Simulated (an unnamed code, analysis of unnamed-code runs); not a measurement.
# V_Li (−1) in a 64-atom cell of LiTaF6 (R-3)

Wanted: the geometry of V_Li at charge −1 in LiTaF6 (R-3), and the states that it brings. We take a cell of 64 host atoms with 1 Li taken out.

Main program and level: unnamed code; plane-wave PAW DFT, PBEsol; relaxation and single points of a defect supercell at fixed charge in a uniform background.

### Step 1. Starting point

The cell holds 63 atoms: 7 Li, 8 Ta and 48 F. Its edges and angles: a = 11.134 Å, b = 11.134 Å, c = 11.134 Å, α = 60.0°, β = 60.0°, γ = 60.0°. It derives from LiTaF6 (space group R-3). Nearest the centre at fractional (0.250, 0.750, 0.750): F28 at 2.03 Å, F30 at 2.03 Å, F29 at 2.03 Å, F26 at 2.03 Å, F31 at 2.03 Å, F27 at 2.03 Å, Ta2 at 3.94 Å, Ta49 at 3.94 Å. The cell carries charge −1.

Screening for the image-charge correction: ε∞ = 2.05, ε0 = 6.02, from a response run on this crystal (DFPT, PBEsol) at that run's own cell.

The cell's shortest repeat is 11.1 Å.

### Step 2. Geometry, PBEsol

Random displacements of about 0.05 Å break the site symmetry at the start, so that the relaxation can reach a distorted minimum if there is one. Forces are taken at the zone centre alone. The cell holds 1 electron more than the neutral one, with a uniform background that keeps it neutral on the whole.

qm1.relax_smeared/input.yaml reads:

```yaml
crystal:
  lattice:
    - [5.56337654, 3.21201698, 9.09339948]
    - [-5.56337654, 3.21201698, 9.09339948]
    - [0.0, -6.42403385, 9.09339952]
  atoms:
    - { symbol: Li, position: [0.25, 0.25, 0.25] }
    - { symbol: Ta, position: [0.0, 0.0, 0.0] }
    - { symbol: F, position: [0.37582076, 0.12111146, 0.38199118] }
    - { symbol: F, position: [0.12111146, 0.38199118, 0.37582076] }
    - { symbol: F, position: [0.38199118, 0.37582076, 0.12111146] }
    - { symbol: F, position: [0.12417924, 0.37888854, 0.11800882] }
    - { symbol: F, position: [0.37888854, 0.11800882, 0.12417924] }
    - { symbol: F, position: [0.11800882, 0.12417924, 0.37888854] }
    - { symbol: Li, position: [0.25, 0.25, 0.75] }
    - { symbol: Ta, position: [0.0, 0.0, 0.5] }
    - { symbol: F, position: [0.37582076, 0.12111146, 0.88199118] }
    - { symbol: F, position: [0.12111146, 0.38199118, 0.87582076] }
    - { symbol: F, position: [0.38199118, 0.37582076, 0.62111146] }
    - { symbol: F, position: [0.12417924, 0.37888854, 0.61800882] }
    - { symbol: F, position: [0.37888854, 0.11800882, 0.62417924] }
    - { symbol: F, position: [0.11800882, 0.12417924, 0.87888854] }
    - { symbol: Li, position: [0.25, 0.75, 0.25] }
    - { symbol: Ta, position: [0.0, 0.5, 0.0] }
    - { symbol: F, position: [0.37582076, 0.62111146, 0.38199118] }
    - { symbol: F, position: [0.12111146, 0.88199118, 0.37582076] }
    - { symbol: F, position: [0.38199118, 0.87582076, 0.12111146] }
    - { symbol: F, position: [0.12417924, 0.87888854, 0.11800882] }
    - { symbol: F, position: [0.37888854, 0.61800882, 0.12417924] }
    - { symbol: F, position: [0.11800882, 0.62417924, 0.37888854] }
    - { symbol: Ta, position: [0.0, 0.5, 0.5] }
    - { symbol: F, position: [0.37582076, 0.62111146, 0.88199118] }
    - { symbol: F, position: [0.12111146, 0.88199118, 0.87582076] }
    - { symbol: F, position: [0.38199118, 0.87582076, 0.62111146] }
    - { symbol: F, position: [0.12417924, 0.87888854, 0.61800882] }
    - { symbol: F, position: [0.37888854, 0.61800882, 0.62417924] }
    - { symbol: F, position: [0.11800882, 0.62417924, 0.87888854] }
    - { symbol: Li, position: [0.75, 0.25, 0.25] }
    - { symbol: Ta, position: [0.5, 0.0, 0.0] }
    - { symbol: F, position: [0.87582076, 0.12111146, 0.38199118] }
    - { symbol: F, position: [0.62111146, 0.38199118, 0.37582076] }
    - { symbol: F, position: [0.88199118, 0.37582076, 0.12111146] }
    - { symbol: F, position: [0.62417924, 0.37888854, 0.11800882] }
    - { symbol: F, position: [0.87888854, 0.11800882, 0.12417924] }
    - { symbol: F, position: [0.61800882, 0.12417924, 0.37888854] }
    - { symbol: Li, position: [0.75, 0.25, 0.75] }
    - { symbol: Ta, position: [0.5, 0.0, 0.5] }
    - { symbol: F, position: [0.87582076, 0.12111146, 0.88199118] }
    - { symbol: F, position: [0.62111146, 0.38199118, 0.87582076] }
    - { symbol: F, position: [0.88199118, 0.37582076, 0.62111146] }
    - { symbol: F, position: [0.62417924, 0.37888854, 0.61800882] }
    - { symbol: F, position: [0.87888854, 0.11800882, 0.62417924] }
    - { symbol: F, position: [0.61800882, 0.12417924, 0.87888854] }
    - { symbol: Li, position: [0.75, 0.75, 0.25] }
    - { symbol: Ta, position: [0.5, 0.5, 0.0] }
    - { symbol: F, position: [0.87582076, 0.62111146, 0.38199118] }
    - { symbol: F, position: [0.62111146, 0.88199118, 0.37582076] }
    - { symbol: F, position: [0.88199118, 0.87582076, 0.12111146] }
    - { symbol: F, position: [0.62417924, 0.87888854, 0.11800882] }
    - { symbol: F, position: [0.87888854, 0.61800882, 0.12417924] }
    - { symbol: F, position: [0.61800882, 0.62417924, 0.37888854] }
    - { symbol: Li, position: [0.75, 0.75, 0.75] }
    - { symbol: Ta, position: [0.5, 0.5, 0.5] }
    - { symbol: F, position: [0.87582076, 0.62111146, 0.88199118] }
    - { symbol: F, position: [0.62111146, 0.88199118, 0.87582076] }
    - { symbol: F, position: [0.88199118, 0.87582076, 0.62111146] }
    - { symbol: F, position: [0.62417924, 0.87888854, 0.61800882] }
    - { symbol: F, position: [0.87888854, 0.61800882, 0.62417924] }
    - { symbol: F, position: [0.61800882, 0.62417924, 0.87888854] }
  host:
    repeats: [2, 2, 2]
    atoms:
      - { symbol: Li, position: [0.5, 0.5, 0.5] }
      - { symbol: Ta, position: [0.0, 0.0, 0.0] }
      # ... 6 more atoms of the perfect host
total_charge: -1
basis:
  ecutwfc: 420
  xc_grid: 2
hamiltonian:
  xc: pbesol
kpoints:
  mp_grid: { grid: [1, 1, 1] }
scf:
  occupations: { method: fermi_dirac, width: 0.01 }
  max_iter: 80
output:
  forces: true
  charged_corrections:
    epsilon: 2.05
    static_epsilon: 6.02
    defect_position: [0.25, 0.75, 0.75]
relax:
  f_tol: 0.01
  max_steps: 80
  random_displacement: { amplitude: 0.05, seed: 9351 }
checkpoint:
  write: "../qm1.relax_smeared.run"
  compress: false
  write_wavefunctions: true
  write_every: 100000
```

The run is started by

```
$ dft run input.yaml --threads 4 --pin off --max-ram 7536MiB --backend cpu --events-out ev --progress --plain --runs-dir out
```

Numbers of over 12 decimals in the logs are rounded to 6 here.

Output:

```text
[... repeated set-up lines and file paths are left out, and long positions are rounded to six places ...]
Engine: dft, aarch64-unknown-linux-gnu
Pseudopotentials: kind: paw
Pseudopotential: Li, paw, valence charge 3, recommended cutoff 420 eV (normal), Li.paw
Pseudopotential: Ta, paw, valence charge 13, recommended cutoff 420 eV (normal), Ta.paw
Pseudopotential: F, paw, valence charge 7, recommended cutoff 420 eV (normal), F.paw
Functional definition: PBEsol
  exchange = pbesol_x
  correlation = pbesol_c
Crystal: 63 atoms, lattice volume = 974.976 Å³
Basis set: ecut = 420 eV, 19063 PW (Γ), exchange–correlation on 150×150×150 points (8 copies of the dense FFT grid, shifted against one another)
Bands: 294, of which v1, the nominal top of the filled ones, is band 231 counted from 1 (230 counted from 0)
Symmetry: 1 space group operations
k-points: 1
Non-local potential: Li, projectors of the file, l = 0: 3, l = 1: 2, l = 2: 1
Non-local potential: Ta, projectors of the file, l = 0: 3, l = 1: 2, l = 2: 2, l = 3: 1
Non-local potential: F, projectors of the file, l = 0: 2, l = 1: 2, l = 2: 1
PAW form: soft (Blöchl's): semilocal exchange-correlation on the pseudo side does not see the compensation charge
PAW frozen core: Ta, regenerated for the run's functional, and the local potential with it (the file was generated under x = pbe(κ = 0.804, μ = 0.219515), c = pbe(β = 0.066725))
PAW frozen core: F, regenerated for the run's functional, and the local potential with it (the file was generated under x = pbe(κ = 0.804, μ = 0.219515), c = pbe(β = 0.066725))
PAW one-centre angular grid: Li, 110 points (default); XC on 64 Gauss nodes
PAW one-centre angular grid: Ta, 590 points (default); XC on 64 Gauss nodes
PAW one-centre angular grid: F, 110 points (default); XC on 64 Gauss nodes
Initial density: superposition of atomic densities (neutral atoms scaled as one to the charged cell's electrons: chi_scale 0, normalization atom), corrected by the library's trained network
Initial wavefunctions: pseudopotential atomic-orbital guess
Functional: x = pbesol(κ = 0.804, μ = 0.123457), c = pbesol(β = 0.046)
SCF iter   1: F=—  HF=-118360.074484 eV  |F-HF|=—  |Δ(HF+E_count)|=         —  Δρ=1.73e-2  dr2=1.83e0  ethr=1.77e-3  ⟨swp⟩=5.0  Hψ=1006  notcnv=0  defer=38
preconditioner: auto → Resta (q_TF=auto, 2.409 Å⁻¹)  ε∞=3.3  [insulator: Δε(μ)=4.996 eV  Ē_g=15.446 eV  σ=0.010 eV  W_gap=1.00  n_scr=258 (ndim 8)  ℏωp=23.3 eV  f_vac=0.288  D(μ)=0.00/eV (n_scr^D=0)  ε∞_Penn≈3.3]
SCF iter   2: F=—  HF=-118359.596547 eV  |F-HF|=—  |Δ(HF+E_count)|=   4.78e-1  Δρ=3.85e-3  dr2=1.35e-1  ethr=3.95e-4  ⟨swp⟩=2.0  Hψ=487  notcnv=0  defer=57
SCF iter   3: F=—  HF=-118359.565989 eV  |F-HF|=—  |Δ(HF+E_count)|=   3.06e-2  Δρ=1.17e-3  dr2=1.60e-2  ethr=2.92e-5  ⟨swp⟩=3.0  Hψ=393  notcnv=0  defer=57
SCF iter   4: F=—  HF=-118359.560977 eV  |F-HF|=—  |Δ(HF+E_count)|=   5.01e-3  Δρ=5.26e-4  dr2=2.80e-3  ethr=3.46e-6  ⟨swp⟩=3.0  Hψ=469  notcnv=0  defer=57
SCF iter   5: F=—  HF=-118359.560308 eV  |F-HF|=—  |Δ(HF+E_count)|=   6.69e-4  Δρ=2.49e-4  dr2=7.15e-4  ethr=6.06e-7  ⟨swp⟩=2.0  Hψ=398  notcnv=0  defer=57
SCF iter   6: F=—  HF=-118359.562133 eV  |F-HF|=—  |Δ(HF+E_count)|=   1.83e-3  Δρ=7.85e-5  dr2=9.03e-5  ethr=1.55e-7  ⟨swp⟩=2.0  Hψ=440  notcnv=0  defer=57
SCF iter   7: F=—  HF=-118359.562134 eV  |F-HF|=—  |Δ(HF+E_count)|=   1.02e-6  Δρ=6.24e-5  dr2=3.12e-5  ethr=1.95e-8  ⟨swp⟩=2.0  Hψ=422  notcnv=0  defer=57
SCF iter   8: F=-118359.562131 eV  HF=-118359.562131 eV  |F-HF|=4.47e-8  |Δ(HF+E_count)|=   3.59e-6  Δρ=1.06e-5  dr2=1.22e-6  ethr=5.41e-10  ⟨swp⟩=3.0  Hψ=1000  notcnv=0
SCF 1 converged in 8 iterations: F = -118359.562131 eV  dr2 = 1.22e-6
  greatest PAW one-centre occupation: 1.000 electrons in one spin orbital (limit 2), on the Ta atom at site 24 (counted from 0), in its partial waves of l = 0
relax step   1: F+E_penalty+E_count = -118359.56213058 eV  Δ(F+E_penalty+E_count) = +0.000e0 eV  max|allowed force component| = 3.536e0 eV/Å  Δτ_max = 0.0000 Å  (8 SCF iters, dr2 threshold 2.50e-6 eV, accepted)
[... the SCF cycles and remarks between the steps are left out from here to the last step ...]
relax step   2: F+E_penalty+E_count = -118360.84872529 eV  Δ(F+E_penalty+E_count) = -1.287e0 eV  max|allowed force component| = 1.002e0 eV/Å  Δτ_max = 0.0958 Å  (6 SCF iters, dr2 threshold 1.00e-4 eV, accepted)
relax step   3: F+E_penalty+E_count = -118360.99227765 eV  Δ(F+E_penalty+E_count) = -1.436e-1 eV  max|allowed force component| = 2.786e-2 eV/Å  Δτ_max = 0.0609 Å  (6 SCF iters, dr2 threshold 6.28e-5 eV, accepted)
relax step   4: F+E_penalty+E_count = -118360.99228406 eV  Δ(F+E_penalty+E_count) = -6.415e-6 eV  max|allowed force component| = 2.780e-2 eV/Å  Δτ_max = 0.0000 Å  (5 SCF iters, accepted)
relax step   5: F+E_penalty+E_count = -118361.00807091 eV  Δ(F+E_penalty+E_count) = -1.579e-2 eV  max|allowed force component| = 1.540e-2 eV/Å  Δτ_max = 0.1030 Å  (9 SCF iters, accepted)
relax step   6: F+E_penalty+E_count = -118361.01021061 eV  Δ(F+E_penalty+E_count) = -2.140e-3 eV  max|allowed force component| = 2.996e-2 eV/Å  Δτ_max = 0.0167 Å  (7 SCF iters, accepted)
relax step   7: F+E_penalty+E_count = -118361.01730416 eV  Δ(F+E_penalty+E_count) = -7.094e-3 eV  max|allowed force component| = 2.363e-1 eV/Å  Δτ_max = 0.1955 Å  (9 SCF iters, dr2 threshold 2.75e-7 eV, accepted)
relax step   8: F+E_penalty+E_count = -118361.02823545 eV  Δ(F+E_penalty+E_count) = -1.093e-2 eV  max|allowed force component| = 8.757e-2 eV/Å  Δτ_max = 0.0534 Å  (5 SCF iters, dr2 threshold 5.58e-5 eV, accepted)
relax step   9: F+E_penalty+E_count = -118361.03380716 eV  Δ(F+E_penalty+E_count) = -5.572e-3 eV  max|allowed force component| = 5.976e-3 eV/Å  Δτ_max = 0.0361 Å  (7 SCF iters, dr2 threshold 1.05e-6 eV, accepted)
relax step  10: F+E_penalty+E_count = -118361.03380717 eV  Δ(F+E_penalty+E_count) = -4.380e-9 eV  max|allowed force component| = 5.964e-3 eV/Å  Δτ_max = 0.0000 Å  (2 SCF iters, accepted)
relax step  11: F+E_penalty+E_count = -118361.03511159 eV  Δ(F+E_penalty+E_count) = -1.304e-3 eV  max|allowed force component| = 9.184e-3 eV/Å  Δτ_max = 0.0435 Å  (7 SCF iters, accepted)
SCF iter   1: F=—  HF=-118361.033400 eV  |F-HF|=—  |Δ(HF+E_count)|=         —  Δρ=4.54e-4  dr2=6.83e-4  ethr=6.90e-7  ⟨swp⟩=5.0  Hψ=702  notcnv=0  defer=56
SCF iter   2: F=—  HF=-118361.033332 eV  |F-HF|=—  |Δ(HF+E_count)|=   6.87e-5  Δρ=2.22e-4  dr2=1.38e-4  ethr=1.48e-7  ⟨swp⟩=1.0  Hψ=339  notcnv=0  defer=56
SCF iter   3: F=—  HF=-118361.033355 eV  |F-HF|=—  |Δ(HF+E_count)|=   2.36e-5  Δρ=7.66e-5  dr2=3.63e-5  ethr=2.98e-8  ⟨swp⟩=2.0  Hψ=448  notcnv=0  defer=56
SCF iter   4: F=—  HF=-118361.035242 eV  |F-HF|=—  |Δ(HF+E_count)|=   1.89e-3  Δρ=1.70e-5  dr2=1.96e-6  ethr=7.85e-9  ⟨swp⟩=2.0  Hψ=461  notcnv=0  defer=56
SCF iter   5: F=—  HF=-118361.035242 eV  |F-HF|=—  |Δ(HF+E_count)|=   4.93e-7  Δρ=6.13e-6  dr2=2.59e-7  ethr=4.25e-10  ⟨swp⟩=2.0  Hψ=448  notcnv=0  defer=56
SCF iter   6: F=-118361.035242 eV  HF=-118361.035242 eV  |F-HF|=6.21e-9  |Δ(HF+E_count)|=   1.95e-9  Δρ=2.45e-6  dr2=5.03e-8  ethr=2.16e-11  ⟨swp⟩=4.0  Hψ=895  notcnv=0
SCF 12 converged in 6 iterations: F = -118361.035242 eV  dr2 = 5.03e-8
relax step  12: F+E_penalty+E_count = -118361.03524214 eV  Δ(F+E_penalty+E_count) = -1.306e-4 eV  max|allowed force component| = 6.205e-3 eV/Å  Δτ_max = 0.0064 Å  (6 SCF iters, accepted)
NSCF: frozen V_eff on 1 k-points
the band table was solved once a step of the walk had ended and its energy, with any forces and stress, was formed, with the checks that follow a solve (1181 applications of the Hamiltonian). They found nothing against the state; [...]
SCF converged after 6 iterations
Free energy (F): -118361.035242 eV
Harris-Foulkes:  -118361.035242 eV  (|F-HF|=6.21e-9)
Internal energy: -118361.035242 eV  (E = F + TS)
E sigma→0 (E₀):  -118361.035242 eV
Fermi energy:    2.079252 eV
--- Per-component energies (eV) ---
  E_band       = -6007.866835
  E_kinetic    = 12916.441132
  E_local      = -47587.515063  (includes V_loc(G=0)·N_el)
  E_nonlocal   = 3444.961089
  E_hartree    = 17969.172465
  E_xc         = -5558.406974
  E_vxc        = -6557.619196  (∫ρ·V_xc dr)
  E_paw        = -75614.078761  (= ΣΔE_a)
  E_vpaw       = -4162.579561  (= ΣTr[D̂ρ^β])
  E_aug_tail   = 0.099307  (compensation charges beyond the density's cutoff)
  E_ewald      = -23935.454855
  E_core_change = 3.746418  (= ΣΔE_core)
  E_smearing   = -0.000000  (= −TS)
  E_closure    = 0.000000  (closes the sum)
  E_deformation_potential = -9.666166  (in the stress; not in F)
  Σ components = -118361.035242   (vs F -118361.035242, Δ=0.00e0)
--- Forces (eV/Å), atoms counted from 1 ---
  atom   1  Li     0.00006142    -0.00082250    -0.00006043
  atom   2  Ta     0.00181585     0.00253245     0.00103723
  [... 7 atoms left out ...]
  atom  10  Ta     0.00255294    -0.00190970     0.00223524
  [... 15 atoms left out ...]
  atom  26  F     -0.00116822     0.00026139     0.00154280
  atom  27  F      0.00065131     0.00029703    -0.00021690
  atom  28  F     -0.00057133     0.00156745     0.00185453
  atom  29  F      0.00165265    -0.00041564    -0.00197865
  atom  30  F     -0.00019814    -0.00041805    -0.00034904
  atom  31  F      0.00095067    -0.00056368    -0.00229353
  [... 9 atoms left out ...]
  atom  41  Ta     0.00506849    -0.00459111    -0.00465802
  [... 7 atoms left out ...]
  atom  49  Ta    -0.00372966    -0.00182488    -0.00330904
  [... 14 atoms left out ...]
  max |Σ_I F_I| component: 8.88e-6 eV/Å
--- Charged-cell corrections in eV (Makov–Payne, q = -1.000 e, ε = 6.020) ---
  F (periodic)     = -118361.035242  (uncorrected; the corrections below are reported, never added to it)
  E_corr1          = +0.348364  (monopole, q²α_M/2εL)
  F Makov-Payne    = -118360.686878  (F + E_corr1; no measured alignment; for a localised charge, not one spread in a band: unchecked)
  no potential alignment in this run, which stands beside a crystal: run the host's input off dft write-host-input, and read the two finished runs by dft place-levels (neither reads a slab, a wire or a sheet, whose cell leaves a vacuum)
--- Band table (eV) ---
  k-point 0: bands = ["-67.4746", "-67.4738", "-67.0252", "-67.0251", [... 286 left out ...] "12.1910", "12.1940", "12.1943", "12.2990"]
--- Relaxed structure (12 steps of the walk, 12 accepted, 0 SCFs on fresh bases) ---
  F+E_penalty+E_count = -118361.03524214 eV   max|allowed force component| = 6.205e-3 eV/Å
  atoms:
    - { symbol: Li, position: [0.250394, 0.249856, 0.249340] }
    - { symbol: Ta, position: [-1.3533327016612752e-5, 0.002700, -0.002652] }
    [... 7 atoms left out ...]
    - { symbol: Ta, position: [0.002366, 0.000334, 0.496566] }
    [... 15 atoms left out ...]
    - { symbol: F, position: [0.349570, 0.615037, 0.919303] }
    - { symbol: F, position: [0.117319, 0.919814, 0.848502] }
    - { symbol: F, position: [0.421237, 0.848267, 0.615433] }
    - { symbol: F, position: [0.151181, 0.884538, 0.579504] }
    - { symbol: F, position: [0.383471, 0.579825, 0.650233] }
    - { symbol: F, position: [0.079522, 0.651318, 0.883329] }
    [... 9 atoms left out ...]
    - { symbol: Ta, position: [0.503274, -0.002224, 0.498945] }
    [... 7 atoms left out ...]
    - { symbol: Ta, position: [0.498412, 0.499249, 0.002209] }
    [... 14 atoms left out ...]
```

The job ended after 75 s (4 threads of Arm Neoverse V1, shared host; peak memory 1.3 GiB).

Step by step:

```tsv
step	energy less that of the first step (eV)	largest force component (eV/Å)
1	0.0000	3.5364
2	-1.2866	1.0023
3	-1.4301	0.0279
4	-1.4302	0.0278
5	-1.4459	0.0154
6	-1.4481	0.0300
7	-1.4552	0.2363
8	-1.4661	0.0876
9	-1.4717	0.0060
10	-1.4717	0.0060
11	-1.4730	0.0092
12	-1.4731	0.0062
```

The atoms that moved most (Å, from the sites as typed, ahead of the random displacement, the mean shift of all atoms taken out):

```tsv
atom	dx	dy	dz	length
F28	0.368	0.070	0.059	0.379
F31	-0.368	-0.069	-0.059	0.379
F27	-0.235	0.280	0.065	0.371
F30	0.235	-0.280	-0.065	0.371
F26	-0.115	-0.348	0.049	0.370
F29	0.116	0.348	-0.049	0.370
F13	0.174	0.088	-0.148	0.245
F16	-0.174	-0.088	0.148	0.245
```

The largest force component ends at 0.0062 eV/Å, within the tolerance of 0.01 eV/Å. The energy fell by 1.47 eV, counted from the randomly displaced start.

The atoms nearest to the centre after the run:

```tsv
atom	distance (Å)
F27	2.149
F26	2.151
F31	2.156
F29	2.157
F28	2.160
F30	2.160
Ta2	3.936
Ta49	3.940
Ta18	3.941
Ta41	3.943
Ta10	3.944
Ta57	3.948
```

[end of part 1 of 2]

[Logs are printed without paths, hosts, clocks, repeated set-up lines and the standing remarks that a program may print on its own settings, such as how far it seeks lower states.]

[Hosts, paths, dates, database ids (printed as entryN), source tags and the programs' standing remarks are cut or masked in the printed files.]

[A defect's name tells the site on which it was built; relaxed atoms can leave that site.]

[For some hosts the program warned that the k-mesh of the response run may be too coarse for force constants and the static dielectric constant; such warnings are not shown here.]
